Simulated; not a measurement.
## Mg3Cd: unfolded bands

It takes space group P6_3/mmc (No. 194, hexagonal). The conventional cell has a = 6.313 Å, b = 6.313 Å, c = 5.074 Å, α = 90.00°, β = 90.00°, γ = 120.00°. Cd has 12 Mg at 3.12 to 3.16 Å nearest. Nearest to Mg lie 4 Cd at 3.12 to 3.16 Å and 8 Mg at 3.13 to 3.16 Å. Farther neighbours are not listed.

- method: DFT, LDA, plane-wave PAW, default files, scalar-relativistic
- program: unnamed code
- settings: cutoff 420 eV, 6×6×8 k-mesh, Fermi-Dirac occupations, smearing width 0.05 eV, photon energies (21.2, 60, 900, 1486.7, 5414.7) eV, gaussian fwhm 0.15 eV, lorentzian fwhm at zero 0.2 eV, lorentzian slope 0.03 eV per eV, sample temperature 20 K, light linear, emission gaussian fwhm 0.5 eV, DOS k mesh 12×12×10, DOS method tetrahedron, spectral half width 0.1 eV, supercell matrix ([2, 0, 0], [0, 2, 0], [0, 0, 1]), primitive lattice ([3.1565, 0.0, 0.0], [-1.57825, 2.733609, 0.0], [0.0, 0.0, 5.074]) Å, paw
- cost: 1 run, 29 s in all on 4 threads of Arm Neoverse V1, shared host (the runs of this entry)
- notes: Spin–orbit coupling is left out, which matters for the heavy atoms here.
- least gap of the main run, on its meshes and path: under 0.05 eV or none
- weight of the stored levels near the edges (6 eV each way at most) held by levels of under half a state: 15 %, in 4.7 levels a point
- strongest listed peak within 13 eV of the zero, at 1486.7 eV: 8.8 eV binding, mostly Cd 4d
- strongest listed peak within 13 eV of the zero, at 21.2 eV: 8.8 eV binding, mostly Cd 4d
- Cd 4d centre of the filled part: -8.75 eV (10.0 states an atom)

In Mg3Cd, 71 % of the unfolded weight of the stored levels near the edges (6 eV each way at most) lies in levels of weight 0.8 or more, which follow one band of the small cell, and 15 % in levels under 0.5; close or degenerate levels can share a band's weight without a visible splitting, and the cell has no clear gap on its mesh. At 21.2 eV the valence spectrum has its highest listed peak within 9.95 eV at 8.8 eV (Cd 4d).

### TiGe2: spectral function in the small cell's zone

Symmetry: Fddd, No. 70, orthorhombic system. The conventional cell has a = 5.030 Å, b = 8.594 Å, c = 8.864 Å, α = 90.00°, β = 90.00°, γ = 90.00°. Nearest to Ge lie 2 Ti at 2.60 Å and 2 Ge at 2.60 Å. Nearest to Ti lie 4 Ge at 2.60 Å. Farther neighbours are not listed.

```xyz
6
Lattice="0.0000 4.2970 4.4320 2.5150 0.0000 4.4320 2.5150 4.2970 0.0000" Properties=species:S:1:pos:R:3 pbc="T T T"
Ge    3.7725    6.4455    8.1283
Ge    3.7725    6.4455    5.1677
Ge    2.5150    4.2970    2.9517
Ge    2.5150    4.2970    5.9123
Ti    1.2575    2.1485    2.2160
Ti    0.0000    0.0000    0.0000
```

* method: DFT, r2SCAN, plane-wave PAW, default files, scalar-relativistic
* program: unnamed code
* settings: cutoff 500 eV, 10×10×10 k-mesh, Fermi-Dirac occupations, smearing width 0.05 eV, photon energies (21.2, 150, 1486.7, 8047.8) eV, gaussian fwhm 0.1 eV, lorentzian fwhm at zero 0.2 eV, lorentzian slope 0.03 eV per eV, sample temperature 300 K, light unpolarised, analyser angle 54.7 deg from the beam (unpolarised) or the polarisation (linear), emission gaussian fwhm 0.3 eV, DOS k mesh 12×12×12, DOS method tetrahedron, spectral half width 0.08 eV, supercell matrix ([-1, 2, 1], [-1, 1, 2], [1, 0, 0]), primitive lattice ([2.515, 4.297, 0.0], [0.0, 4.297, 1.477333], [2.515, -0.0, 1.477333]) Å, paw
* cost: 1 run, 63 s in all on 4 threads of Arm Neoverse V1, shared host (the runs of this entry)
* notes: The database entry behind the starting cell is an old determination (1944). At 1486.7 eV the valence spectrum has its highest listed peaks within 13 eV at 1.6 eV (Ge 4p), 2.2 eV (Ge 4p), 4.0 eV (Ge 4p), 7.0 eV (Ge 4s) and 9.0 eV (Ge 4s), and the deeper Ge 3d line at 25.1 eV is higher still (without the spin–orbit splitting that a measurement shows).
* least gap of the main run, on its meshes and path: under 0.05 eV or none
* weight of the stored levels near the edges (6 eV each way at most) held by levels of under half a state: 54 %, in 9.7 levels a point
* strongest listed peak within 13 eV of the zero, at 1486.7 eV: 2.2 eV binding, mostly Ge 4p
* strongest listed peak within 13 eV of the zero, at 21.2 eV: 1.2 eV binding, mostly Ti 3d
* Ti 3d centre of the filled part: -2.23 eV (3.1 states an atom)

In TiGe2, 13 % of the unfolded weight of the stored levels near the edges (6 eV each way at most) lies in levels of weight 0.8 or more, which follow one band of the small cell, and 54 % in levels under 0.5; close or degenerate levels can share a band's weight without a visible splitting, and the cell has no clear gap on its mesh. At 21.2 eV the valence spectrum has its highest listed peak within 10.8 eV at 1.2 eV (Ti 3d).

[Logs are printed without paths, hosts, clocks, repeated set-up lines and the standing remarks that a program may print on its own settings, such as how far it seeks lower states.]

[Hosts, paths, dates, database ids (printed as entryN), source tags and the programs' standing remarks are cut or masked in the printed files.]

[Maps of the electrostatic potential energy from the program leave out the sawtooth potential of an applied field or a dipole correction, so their vacuum need not be flat; work functions include it.]
